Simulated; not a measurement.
# Bands by layer and vacuum level of trilayer ZrSeS, part 2 of 5

Aim: the bands that angle-resolved photoemission would see on trilayer ZrSeS, and the vacuum level.

DFT, LDA, plane-wave PAW, default files, scalar-relativistic (the session's first sound run).

So far, gap on the k-mesh (eV): step 2 (the crystal that the slab is cut from) 0.587.

**3. Relaxing the atoms**

System of this step: ZrSeS. The cell holds 9 atoms: 3 S, 3 Zr and 3 Se. Cell: a = 3.750 Å, b = 3.750 Å, c = 30.467 Å, α = 90.0°, β = 90.0°, γ = 120.0°. It derives from ZrSeS. How the cell was made: sheets cut from a layered crystal; 3 sheets. Regions: L1, 1 atom (1 S); L2, 1 atom (1 Zr); L3, 1 atom (1 Se); mid, 1 atom (1 Zr); rest, 5 atoms (2 S, 2 Se and 1 Zr). Vacuum lies along c.

The cut or typed positions aren't at rest, and spectra shift with geometry, so the relaxation comes first. A dipole correction cancels the field between unlike faces. A dispersion term is on, which sets the spacing of the sheets. Its parameters are those fitted for PBE, a rough choice beside LDA, which binds strongly by itself.

Input file input.yaml:

```yaml
crystal:
  lattice:
    - [3.750023834, 0.0, 0.0]
    - [-1.875011917, 3.247615905, 0.0]
    - [0.0, 0.0, 30.4669296822]
  atoms:
    - { symbol: S, position: [0.333333333, 0.666666667, 0.753831447] }
    - { symbol: Zr, position: [0.0, 0.0, 0.708482218] }
    - { symbol: Se, position: [0.666666667, 0.333333333, 0.655453044] }
    - { symbol: S, position: [0.333333333, 0.666666667, 0.549189202] }
    - { symbol: Zr, position: [0.0, 0.0, 0.503839973] }
    - { symbol: Se, position: [0.666666667, 0.333333333, 0.450810798] }
    - { symbol: S, position: [0.333333333, 0.666666667, 0.344546956] }
    - { symbol: Zr, position: [0.0, 0.0, 0.299197727] }
    - { symbol: Se, position: [0.666666667, 0.333333333, 0.246168553] }
kpoints:
  mp_grid: { grid: [6, 6, 1] }
scf:
  occupations: { method: fermi_dirac, width: 0.02 }
  n_extra_bands: 9
hamiltonian:
  xc: lda
  pseudopotentials: { kind: paw }
  dispersion: d3bj
output:
  forces: true
  write_potential: true
  volumetric_format: []
efield:
  axis: 3
  dipole_correction: true
relax:
  f_tol: 0.03
  max_steps: 45
```

Run with:

```console
$ dft run input.yaml --threads 4 --pin off --max-ram 8192MiB --backend cpu --events-out ev --progress --plain --runs-dir out
```

Numbers of over 12 decimals in the logs are rounded to 6 here.

The log of the run:

```text
Warning: the engine holds no damping parameters fitted to this dispersion correction and functional, so the run takes those fitted to pbe (hamiltonian.dispersion, under Limitations)
[...]
Crystal: 9 atoms, lattice volume = 371.046 Å³
Basis set: ecut = 420 eV, 7325 PW (Γ)
Bands: 60, of which v1, the nominal top of the filled ones, is band 51 counted from 1 (50 counted from 0)
Symmetry: 6 space group operations
[...]
k-points: 7 of 36 (time reversal used)
[...]
SCF iter   1: F=—  HF=-31006.379450 eV  |F-HF|=—  |Δ(HF+E_count)|=         —  Δρ=4.46e-3  dr2=1.10e-1  ethr=1.77e-3  p=0.010 e·Å  D=4.76e-3 V/Å  ΔV_dip=-0.15 eV  dr2_dipole=9.61e-3  V_vac-E_F(+/−)=5.64/5.79 eV  ⟨swp⟩=6.3  Hψ=1493  notcnv=0
efield: sawtooth ramp at fractional position 0.9500 (placed from the atoms, in the widest stretch of the axis that holds none; the zero of the levels goes with the place), width 0.1000; the density the first Hamiltonian is built on has a dipole p = 0.010 e·Å; the dipole correction subtracts the counter field D = 4.76e-3 V/Å, which shifts the + side's vacuum level by -0.15 eV against the − side's; the planar-averaged density in the ramp window peaks in size at 5.6e-5 e/Å³
[...]
SCF iter   2: F=—  HF=-31006.359695 eV  |F-HF|=—  |Δ(HF+E_count)|=   1.98e-2  Δρ=2.12e-3  dr2=1.19e-2  ethr=1.07e-4  p=0.030 e·Å  D=1.46e-2 V/Å  ΔV_dip=-0.44 eV  dr2_dipole=4.40e-3  V_vac-E_F(+/−)=5.50/5.94 eV  ⟨swp⟩=2.9  Hψ=700  notcnv=0  defer=15
[...]
SCF iter   6: F=-31006.357798 eV  HF=-31006.357802 eV  |F-HF|=3.96e-6  |Δ(HF+E_count)|=   1.10e-5  Δρ=2.80e-5  dr2=1.00e-5  ethr=2.21e-8  p=0.011 e·Å  D=5.24e-3 V/Å  ΔV_dip=-0.16 eV  dr2_dipole=1.70e-6  V_vac-E_F(+/−)=5.68/5.84 eV  ⟨swp⟩=12.4  Hψ=4257  notcnv=0
SCF 1 converged in 6 iterations: F = -31006.357798 eV  dr2 = 1.00e-5
[...]
relax step   1: F+E_penalty+E_count = -31006.35779786 eV  Δ(F+E_penalty+E_count) = +0.000e0 eV  max|allowed force component| = 5.421e-1 eV/Å  Δτ_max = 0.0000 Å  (6 SCF iters, dr2 threshold 2.25e-5 eV, accepted)
[...]
iter 1 solved again at ethr=2.31e-4 eV; its pass at ethr=3.10e-3 eV (dr2=2.36e-1 eV) is discarded
SCF iter   1: F=—  HF=-31006.452680 eV  |F-HF|=—  |Δ(HF+E_count)|=         —  Δρ=5.91e-3  dr2=2.52e-1  ethr=2.31e-4  p=0.011 e·Å  D=5.24e-3 V/Å  ΔV_dip=-0.16 eV  dr2_dipole=7.20e-5  V_vac-E_F(+/−)=5.70/5.86 eV  ⟨swp⟩=1.7  Hψ=1456  notcnv=0  defer=15
efield: sawtooth ramp at fractional position 0.9500 (handed on by an earlier solve), width 0.1000; the density the first Hamiltonian is built on has a dipole p = 0.011 e·Å; the dipole correction subtracts the counter field D = 5.24e-3 V/Å, which shifts the + side's vacuum level by -0.16 eV against the − side's; the planar-averaged density in the ramp window peaks in size at 6.2e-6 e/Å³
[...]
SCF iter   2: F=—  HF=-31006.410101 eV  |F-HF|=—  |Δ(HF+E_count)|=   4.26e-2  Δρ=2.71e-3  dr2=3.20e-2  ethr=2.31e-4  p=0.009 e·Å  D=4.43e-3 V/Å  ΔV_dip=-0.13 eV  dr2_dipole=1.81e-4  V_vac-E_F(+/−)=5.51/5.65 eV  ⟨swp⟩=2.6  Hψ=583  notcnv=0  defer=16
[...]
SCF iter   6: F=-31006.402819 eV  HF=-31006.402819 eV  |F-HF|=6.67e-7  |Δ(HF+E_count)|=   8.11e-6  Δρ=3.81e-5  dr2=1.55e-5  ethr=1.80e-8  p=0.014 e·Å  D=6.76e-3 V/Å  ΔV_dip=-0.21 eV  dr2_dipole=6.53e-7  V_vac-E_F(+/−)=5.58/5.79 eV  ⟨swp⟩=12.7  Hψ=4369  notcnv=0
SCF 2 converged in 6 iterations: F = -31006.402819 eV  dr2 = 1.55e-5
relax step   2: F+E_penalty+E_count = -31006.40281944 eV  Δ(F+E_penalty+E_count) = -4.502e-2 eV  max|allowed force component| = 6.484e-1 eV/Å  Δτ_max = 0.1942 Å  (6 SCF iters, dr2 threshold 1.84e-5 eV, accepted)
[...]
SCF iter   7: F=-31006.550216 eV  HF=-31006.550223 eV  |F-HF|=7.12e-6  |Δ(HF+E_count)|=   4.89e-6  Δρ=2.37e-5  dr2=1.02e-5  ethr=2.58e-8  p=0.017 e·Å  D=8.28e-3 V/Å  ΔV_dip=-0.25 eV  dr2_dipole=2.51e-6  V_vac-E_F(+/−)=5.59/5.84 eV  ⟨swp⟩=12.0  Hψ=3965  notcnv=0
SCF 3 converged in 7 iterations: F = -31006.550216 eV  dr2 = 1.02e-5
relax step   3: F+E_penalty+E_count = -31006.55021585 eV  Δ(F+E_penalty+E_count) = -1.474e-1 eV  max|allowed force component| = 1.674e-1 eV/Å  Δτ_max = 0.1984 Å  (7 SCF iters, dr2 threshold 2.63e-5 eV, accepted)
[...]
relax step   4: F+E_penalty+E_count = -31006.65157993 eV  Δ(F+E_penalty+E_count) = -1.014e-1 eV  max|allowed force component| = 1.059e-1 eV/Å  Δτ_max = 0.1978 Å  (8 SCF iters, dr2 threshold 1.87e-6 eV, accepted)
[...]
relax step   5: F+E_penalty+E_count = -31006.72107484 eV  Δ(F+E_penalty+E_count) = -6.949e-2 eV  max|allowed force component| = 6.984e-2 eV/Å  Δτ_max = 0.1946 Å  (10 SCF iters, accepted)
[...]
relax step   6: F+E_penalty+E_count = -31006.72982400 eV  Δ(F+E_penalty+E_count) = -8.749e-3 eV  max|allowed force component| = 4.667e-2 eV/Å  Δτ_max = 0.0439 Å  (6 SCF iters, dr2 threshold 1.95e-6 eV, accepted)
[...]
relax step   7: F+E_penalty+E_count = -31006.73637599 eV  Δ(F+E_penalty+E_count) = -6.552e-3 eV  max|allowed force component| = 1.244e-2 eV/Å  Δτ_max = 0.0624 Å  (8 SCF iters, dr2 threshold 9.48e-7 eV, accepted)
[...]
SCF iter   2: F=-31006.736376 eV  HF=-31006.736376 eV  |F-HF|=8.25e-8  |Δ(HF+E_count)|=   4.58e-8  Δρ=2.30e-6  dr2=7.36e-8  ethr=9.80e-11  p=0.014 e·Å  D=6.90e-3 V/Å  ΔV_dip=-0.21 eV  dr2_dipole=1.35e-9  V_vac-E_F(+/−)=5.57/5.78 eV  ⟨swp⟩=7.9  Hψ=2781  notcnv=0
SCF 8 converged in 2 iterations: F = -31006.736376 eV  dr2 = 7.36e-8
relax step   8: F+E_penalty+E_count = -31006.73637609 eV  Δ(F+E_penalty+E_count) = -9.812e-8 eV  max|allowed force component| = 1.254e-2 eV/Å  Δτ_max = 0.0000 Å  (2 SCF iters, accepted)
NSCF: frozen V_eff on 7 k-points
the band table was solved once a step of the walk had ended and its energy, with any forces and stress, was formed, with the checks that follow a solve (1920 applications of the Hamiltonian). They found nothing against the state; the energy, forces and stress were not computed again (output.eigenvalues in the input reference)
WARN: The output density's exchange-correlation potential varies sharply where the density is thin. Do not read a vacuum level from v_tot or v_xc, or from such a field of the output density. On a cell that repeats whose density bears no net charge and no dipole along the vacuum's axis use v_es (v_loc + v_h of the components); under efield.dipole_correction with no amplitude use v_es + v_field, which holds any externa [...]
SCF converged after 2 iterations
Free energy (F): -31006.736376 eV
[...]
Internal energy: -31006.736376 eV  (E = F + TS)
E sigma→0 (E₀):  -31006.736376 eV
Fermi energy:    2.433372 eV
Dipole field:    D = 0.006939 V/Å  (p = 0.014228 e·Å, saw-weighted, corrected)
Work function:   Φ+ = 5.5736 eV   Φ− = 5.7850 eV
Levels:          The Fermi level and band energies are counted from a zero that moves with the ramp; work functions are not
[...]
--- Forces (eV/Å), atoms counted from 1 ---
  atom   1  S     -0.00000000    -0.00000000    -0.00975861
  atom   2  Zr     0.00000000    -0.00000000    -0.00519284
  atom   3  Se     0.00000000     0.00000000    -0.00994659
  atom   4  S      0.00000000    -0.00000000     0.00043558
  atom   5  Zr     0.00000000    -0.00000000    -0.00057460
  atom   6  Se    -0.00000000     0.00000000    -0.00061636
  atom   7  S      0.00000000    -0.00000000     0.01255663
  atom   8  Zr     0.00000000    -0.00000000     0.00470171
  atom   9  Se     0.00000000     0.00000000     0.00851166
  max |Σ_I F_I| component: 1.17e-4 eV/Å
--- Band table (eV; the first three rows and the last of 7) ---
  k-point 0: bands = [... 47 lower, 1.9219, 2.0597, 2.0597, 2.1251, 3.1265, 3.1265, 3.1827, 3.1827, ... 5 higher]
  k-point 1: bands = [... 47 lower, 1.2865, 1.4466, 1.5562, 1.9730, 3.1664, 3.2435, 3.3108, 3.9072, ... 5 higher]
  k-point 2: bands = [... 47 lower, 0.8752, 1.0406, 1.0437, 1.5354, 2.9018, 2.9387, 2.9914, 4.5081, ... 5 higher]
  k-point 6: bands = [... 47 lower, 0.1872, 0.2455, 0.2874, 0.5421, 3.7241, 3.7954, 3.8682, 4.3882, ... 5 higher]
--- Relaxed structure (8 steps of the walk, 8 accepted, 0 SCFs on fresh bases) ---
  F+E_penalty+E_count = -31006.73637609 eV   max|allowed force component| = 1.254e-2 eV/Å
  atoms:
    - { symbol: S, position: [0.333333, 0.666667, 0.727727] }
    - { symbol: Zr, position: [-1.4568194678256544e-17, 0, 0.684256] }
    - { symbol: Se, position: [0.666667, 0.333333, 0.632606] }
    - { symbol: S, position: [0.333333, 0.666667, 0.547559] }
    - { symbol: Zr, position: [0, 0, 0.503919] }
    - { symbol: Se, position: [0.666667, 0.333333, 0.452401] }
    - { symbol: S, position: [0.333333, 0.666667, 0.367311] }
    - { symbol: Zr, position: [1.4679799874393226e-17, 0, 0.323610] }
    - { symbol: Se, position: [0.666667, 0.333333, 0.272132] }
```

Elapsed: 25 s, on 4 threads of Arm Neoverse V2, shared host; peak memory 0.82 GiB.

Step by step:

```
step  energy less that of the first step (eV)  largest force component (eV/Å)
   1                                   0.0000                          0.5421
   2                                  -0.0450                          0.6484
   3                                  -0.1924                          0.1674
   4                                  -0.2938                          0.1059
   5                                  -0.3633                          0.0698
   6                                  -0.3720                          0.0467
   7                                  -0.3786                          0.0124
   8                                  -0.3786                          0.0125
```

The run keeps the 6 symmetry operations that it works with, so distortions that break them were not tested.

The atoms that moved most (Å):

```
atom     dx     dy      dz  length
  S1  0.000  0.000  -0.795   0.795
 Se9  0.000  0.000   0.791   0.791
 Zr8  0.000  0.000   0.744   0.744
 Zr2  0.000  0.000  -0.738   0.738
 Se3  0.000  0.000  -0.696   0.696
  S7  0.000  0.000   0.694   0.694
  S4  0.000  0.000  -0.050   0.050
 Se6  0.000  0.000   0.048   0.048
```

This step gave:

| Quantity | Value |
| --- | --- |
| free energy | -31006.7364 eV |
| Fermi energy | 2.433 eV |
| gap on the k-mesh | 0.6403 eV |
| ionisation potential, upper face | 5.882 eV |
| upper vacuum level less the lowest empty level (Kohn–Sham affinity) | 5.242 eV |
| ionisation potential, lower face | 6.092 eV |

Moves this large partly reflect the lattice, which isn't this functional's own: the parent crystal stands at -4.4 GPa.

**4. Bands by layer**

This is the main run. States are solved along the surface zone's path and weighed by where they lie along the normal, since photoemission sees the top layers.

Input file input.yaml:

```yaml
crystal:
  lattice:
    - [3.750023834, 0.0, 0.0]
    - [-1.875011917, 3.247615905, 0.0]
    - [0.0, 0.0, 30.4669296822]
  atoms:
    - { symbol: S, position: [0.3333333333, 0.6666666667, 0.7277272597] }
    - { symbol: Zr, position: [0.0, 0.0, 0.6842556384] }
    - { symbol: Se, position: [0.6666666667, 0.3333333333, 0.632606024] }
    - { symbol: S, position: [0.3333333333, 0.6666666667, 0.5475591502] }
    - { symbol: Zr, position: [0.0, 0.0, 0.5039188504] }
    - { symbol: Se, position: [0.6666666667, 0.3333333333, 0.452400638] }
    - { symbol: S, position: [0.3333333333, 0.6666666667, 0.3673105285] }
    - { symbol: Zr, position: [0.0, 0.0, 0.3236099035] }
    - { symbol: Se, position: [0.6666666667, 0.3333333333, 0.2721319253] }
kpoints:
  mp_grid: { grid: [12, 12, 1] }
scf:
  occupations: { method: fermi_dirac, width: 0.02 }
  n_extra_bands: 12
hamiltonian:
  xc: lda
  pseudopotentials: { kind: paw }
output:
  forces: true
  write_potential: true
  volumetric_format: []
  efg: { contact_densities: true }
  dos:
    projected: true
    de: 0.05
    e_range: [-30, 12]
    method: { smearing: { sigma: 0.12, scheme: gaussian } }
  eigenstates:
    kpoints:
      - [0.33333333, 0.33333333, 0.0]
      - [0.31666667, 0.31666667, 0.0]
      - [0.3, 0.3, 0.0]
      - [0.28333333, 0.28333333, 0.0]
      - [0.26666667, 0.26666667, 0.0]
      - [0.25, 0.25, 0.0]
      # [... 40 more points ...]
      - [0.36666667, 0.26666667, 0.0]
      - [0.35, 0.3, 0.0]
    e_range: [-8.0, 6.0]
    unfold:
      supercell_matrix: [[1, 0, 0], [0, 1, 0], [0, 0, 1]]
      layers:
        axis: 3
        edges: [0.140842, 0.341759, 0.430633, 0.569226, 0.658431, 0.859016]
efield:
  axis: 3
  dipole_correction: true
```

The log of the run:

```text
[...]
Crystal: 9 atoms, lattice volume = 371.046 Å³
Basis set: ecut = 420 eV, 7325 PW (Γ)
Bands: 63, of which v1, the nominal top of the filled ones, is band 51 counted from 1 (50 counted from 0)
Symmetry: 6 space group operations
[...]
k-points: 19 of 144 (time reversal used)
[...]
SCF iter   1: F=—  HF=-31003.651096 eV  |F-HF|=—  |Δ(HF+E_count)|=         —  Δρ=4.23e-3  dr2=1.03e-1  ethr=1.77e-3  p=0.036 e·Å  D=1.76e-2 V/Å  ΔV_dip=-0.54 eV  dr2_dipole=2.24e-3  V_vac-E_F(+/−)=5.35/5.88 eV  ⟨swp⟩=6.8  Hψ=4563  notcnv=0  defer=1
[...]
SCF iter  10: F=-31003.630396 eV  HF=-31003.630396 eV  |F-HF|=2.52e-8  |Δ(HF+E_count)|=   1.41e-8  Δρ=1.76e-6  dr2=4.92e-8  ethr=9.80e-11  p=0.013 e·Å  D=6.28e-3 V/Å  ΔV_dip=-0.19 eV  dr2_dipole=1.88e-9  V_vac-E_F(+/−)=5.56/5.75 eV  ⟨swp⟩=16.7  Hψ=9427  notcnv=0
SCF 1 converged in 10 iterations: F = -31003.630396 eV  dr2 = 4.92e-8
[...]
efield: sawtooth ramp at fractional position 0.9499 (kept from the solve that this one continues, or follows in the run), width 0.1000; the density the first Hamiltonian is built on has a dipole p = 0.013 e·Å; the dipole correction subtracts the counter field D = 6.28e-3 V/Å, which shifts the + side's vacuum level by -0.19 eV against the − side's; the planar-averaged density in the ramp window peaks in size at 3.0e-6 e/Å³
[...]
SCF converged after 10 iterations
Free energy (F): -31003.630396 eV
[...]
Internal energy: -31003.630396 eV  (E = F + TS)
E sigma→0 (E₀):  -31003.630396 eV
Fermi energy:    2.456948 eV
Dipole field:    D = 0.006234 V/Å  (p = 0.012784 e·Å, saw-weighted, corrected)
Work function:   Φ+ = 5.5619 eV   Φ− = 5.7518 eV
[...]
--- Forces (eV/Å), atoms counted from 1 ---
  atom   1  S      0.00000000    -0.00000000     0.09171817
  atom   2  Zr     0.00000000    -0.00000000     0.09870035
  atom   3  Se     0.00000000     0.00000000     0.02060896
  atom   4  S     -0.00000000    -0.00000000    -0.00540215
  atom   5  Zr     0.00000000    -0.00000000     0.00688940
  atom   6  Se     0.00000000     0.00000000    -0.00222970
  atom   7  S      0.00000000    -0.00000000    -0.01874194
  atom   8  Zr    -0.00000000    -0.00000000    -0.07169840
  atom   9  Se     0.00000000     0.00000000    -0.11963308
  max |Σ_I F_I| component: 2.12e-4 eV/Å
[...]
atom   1  S  V_zz =    -0.048390   η = 0.0000   by run symmetry: allowed
            electrostatic potential = -1628.681183 V   contact ρ = 19604.096196 e/Å³
  atom   2  Zr V_zz =    -0.886603   η = 0.0000   by run symmetry: allowed
            electrostatic potential = -5915.043105 V   contact ρ = 488376.482816 e/Å³
  atom   3  Se V_zz =    -2.479897   η = 0.0000   by run symmetry: allowed
            electrostatic potential = -4704.530173 V   contact ρ = 261626.418282 e/Å³
  atom   4  S  V_zz =    +0.584261   η = 0.0000   by run symmetry: allowed
            electrostatic potential = -1628.634996 V   contact ρ = 19604.633957 e/Å³
  atom   5  Zr V_zz =    -0.938161   η = 0.0000   by run symmetry: allowed
            electrostatic potential = -5915.112071 V   contact ρ = 488376.130711 e/Å³
  atom   6  Se V_zz =    -2.316714   η = 0.0000   by run symmetry: allowed
            electrostatic potential = -4704.566498 V   contact ρ = 261626.400809 e/Å³
  atom   7  S  V_zz =    +0.577365   η = 0.0000   by run symmetry: allowed
            electrostatic potential = -1628.678169 V   contact ρ = 19604.631300 e/Å³
  atom   8  Zr V_zz =    -0.931213   η = 0.0000   by run symmetry: allowed
            electrostatic potential = -5915.137120 V   contact ρ = 488376.475312 e/Å³
  atom   9  Se V_zz =    -3.625963   η = 0.0000   by run symmetry: allowed
            electrostatic potential = -4704.690242 V   contact ρ = 261625.356784 e/Å³
--- Band table (eV; the first three rows and the last of 19) ---
  k-point 0: bands = [... 47 lower, 1.9160, 2.0489, 2.0489, 2.1199, 3.1362, 3.1362, 3.1874, 3.1874, ... 8 higher]
  k-point 1: bands = [... 47 lower, 1.5708, 1.6771, 1.8232, 2.1335, 3.2174, 3.2846, 3.3530, 3.4092, ... 8 higher]
  k-point 2: bands = [... 47 lower, 1.2822, 1.4388, 1.5512, 1.9675, 3.1727, 3.2478, 3.3110, 3.9158, ... 8 higher]
  k-point 18: bands = [... 47 lower, 0.1822, 0.2395, 0.2854, 0.5361, 3.7333, 3.8012, 3.8705, 4.3947, ... 8 higher]
```

Elapsed: 47 s, on 4 threads; peak memory 1.3 GiB.

Numbers from this step:

```yaml
free_energy: -31003.6304 eV
fermi_energy: 2.457 eV
gap_on_the_k_mesh: 0.6402 eV
share_of_occupied_states_in_no_projected_shell: 0.0057 of the occupied states in the window
ionisation_potential_upper_face: 5.884 eV
upper_vacuum_level_less_the_lowest_empty_level_kohn_sham_affinity: 5.244 eV
ionisation_potential_lower_face: 6.075 eV
```

A(k,E), total over k along the path and E. Zero: valence-band maximum.

Ten even steps from '_' (0.07 eV⁻¹) to '@' (7.42 eV⁻¹), each cell a mean:
```
____......::::::::::..______..::::::....____________________
::::....::::::::....____________....::::::::::::::::::..::::
********++++======--::......::--====++####%%%%%%%%%%%%##****
++++++++++++==------============++**++==--::::::::::--==++++
++++++++++++**####**==------==**==::....__________..::==++++
........::::----==++%%@@@@@@%%**++==--::::......::====::....
________________......------::....::::--==========::________
________________..::--++**++--::................____________
__________..::----==##@@%%@@##++==----::..........__________
____..::--======++####==----**********++==========::....____
--==++++==--==++++++--::....--++----==++**++++++****++++==--
@@%%********++====::....::....::==--::--==========****##%%@@
****####**++++==::..............::==++==++++******##%%##****
--==++**################%%########################******==--
####++++++****************************++==------======++**##
@@%%####****====----::::::::::------==++==--::::::::--++##@@
..::::::::::::::::::::::::::::::::::::--====------======::::
______________________......______________..::----::..______
____________________________________________________________
____________________________________________________________
____________________________________________________________
____________________________________________________________
```
Columns: k along the path (Å⁻¹) from 0 to 2.64; rows upwards: E (eV) from -7.38 to 3.93.

A(k,E), top over k along the path and E. Zero: valence-band maximum.

Values in eV⁻¹, 12 rows by 16 columns, each cell a mean:
```
0.27 0.30 0.44 0.53 0.52 0.27 0.11 0.18 0.45 0.50 0.30 0.28 0.28 0.26 0.25 0.27
1.28 1.30 1.15 0.84 0.71 0.56 0.37 0.46 0.69 1.03 1.26 1.37 1.43 1.44 1.39 1.29
0.91 0.90 0.97 1.16 1.25 1.18 0.91 1.04 1.03 0.59 0.30 0.23 0.21 0.34 0.74 0.90
0.13 0.14 0.17 0.21 0.28 0.57 1.12 0.85 0.56 0.61 0.65 0.65 0.65 0.55 0.22 0.13
0.08 0.09 0.13 0.29 0.43 0.68 0.89 0.82 0.54 0.38 0.25 0.20 0.19 0.13 0.09 0.08
0.31 0.46 0.53 0.51 0.68 0.69 0.38 0.52 0.70 0.64 0.70 0.66 0.64 0.57 0.44 0.31
1.31 1.04 0.87 0.75 0.51 0.25 0.28 0.25 0.37 0.51 0.58 0.75 0.80 0.95 1.10 1.31
0.82 1.08 1.23 1.40 1.40 1.46 1.50 1.48 1.42 1.46 1.39 1.30 1.32 1.23 1.09 0.83
1.19 1.04 0.99 0.85 0.80 0.68 0.61 0.64 0.76 0.81 0.81 0.56 0.38 0.48 0.85 1.17
0.12 0.13 0.12 0.11 0.13 0.19 0.22 0.21 0.16 0.13 0.18 0.38 0.50 0.46 0.24 0.12
0.04 0.04 0.04 0.04 0.04 0.04 0.04 0.04 0.04 0.04 0.04 0.05 0.06 0.05 0.04 0.04
0.02 0.02 0.02 0.02 0.02 0.02 0.02 0.02 0.02 0.02 0.02 0.02 0.02 0.02 0.02 0.02
```
Columns: k along the path (Å⁻¹) from 0 to 2.64; rows upwards: E (eV) from -7.38 to 3.93.

(Continued in part 3 of 5.)

[Logs are printed without paths, hosts, clocks, repeated set-up lines and the standing remarks that a program may print on its own settings, such as how far it seeks lower states.]

[Hosts, paths, dates, database ids (printed as entryN), source tags and the programs' standing remarks are cut or masked in the printed files.]

[Maps of the electrostatic potential energy from the program leave out the sawtooth potential of an applied field or a dipole correction, so their vacuum need not be flat; work functions include it.]
